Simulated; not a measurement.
## ZnSe (Stilleite, F-43m): energy less the reference against strain, fitted and tested on a withheld row

System: ZnSe (Stilleite, F-43m), 1 Zn and 1 Se in the cell. From the study “ZnSe (Stilleite, F-43m): modes against uniaxial strain along [001]”.

Method: DFT PBE, scalar-relativistic, plane waves, PAW; PAW set soft_1. Settings shared by all rows: cutoff 420 eV. Only the zone centre was solved, so an instability at another wavevector cannot show here.

Stress is positive in compression; energies are extrapolated to zero smearing, and E0 is that at rest; the edges not held and the atoms are relaxed in each cell.

Computed values, one withheld:

```tsv
strain (%)	energy less the reference (meV/atom)
-4	5.336
-3	3.035
-2	1.364
-1	0.350
0	0.000
1	0.344
2	1.400
3	?
4	5.695
```

Q: Choose a law, fit it, and give the withheld energy less the reference (strain = 3 %).

**Law.** Counted from rest, the energy starts with the square of the strain, and a cubic term holds the first anharmonic part. In symbols, E = c2 x² + c3 x³, x in %, with energy less the reference in meV/atom.

**Fit.** Least squares on 7 rows gives c2 = 0.34487 and c3 = 0.0027751.

```tsv
strain (%)	computed	fit	computed − fit
-4	5.336	5.3403	-0.0043
-3	3.035	3.0289	0.0061
-2	1.364	1.3573	0.0067
-1	0.350	0.3421	0.0079
1	0.344	0.3476	-0.0036
2	1.400	1.4017	-0.0017
4	5.695	5.6955	-0.0005
```

The cubic term is positive, so stretching costs more than compression of the same size.

**Prediction.** At strain = 3 % the law predicts 3.1788 meV/atom. The computed value is 3.177 meV/atom, 0.0018 below the prediction. The row lies between fitted rows, so this is an interpolation. The miss is smaller than the rms residual of the fit, 0.0051.

Measured cost of this study's runs, whether or not they are used above (PBE, ZnSe, 2 atoms, cutoff 420 eV), all on 4 threads of Arm Neoverse V2, shared host:

| run | k-mesh | runs | wall time |
| --- | --- | --- | --- |
| cell relaxation | 8×8×8 | 1 | 2.7 s |
| cell relaxation | 12×12×12 | 9 | 3.3 to 14 s each |
| DFPT phonons | 12×12×12 | 9 | 47 s to 3.1 min each |

[Logs are printed without paths, hosts, clocks, repeated set-up lines and the standing remarks that a program may print on its own settings, such as how far it seeks lower states.]

[Hosts, paths, dates, database ids (printed as entryN), source tags and the programs' standing remarks are cut or masked in the printed files.]
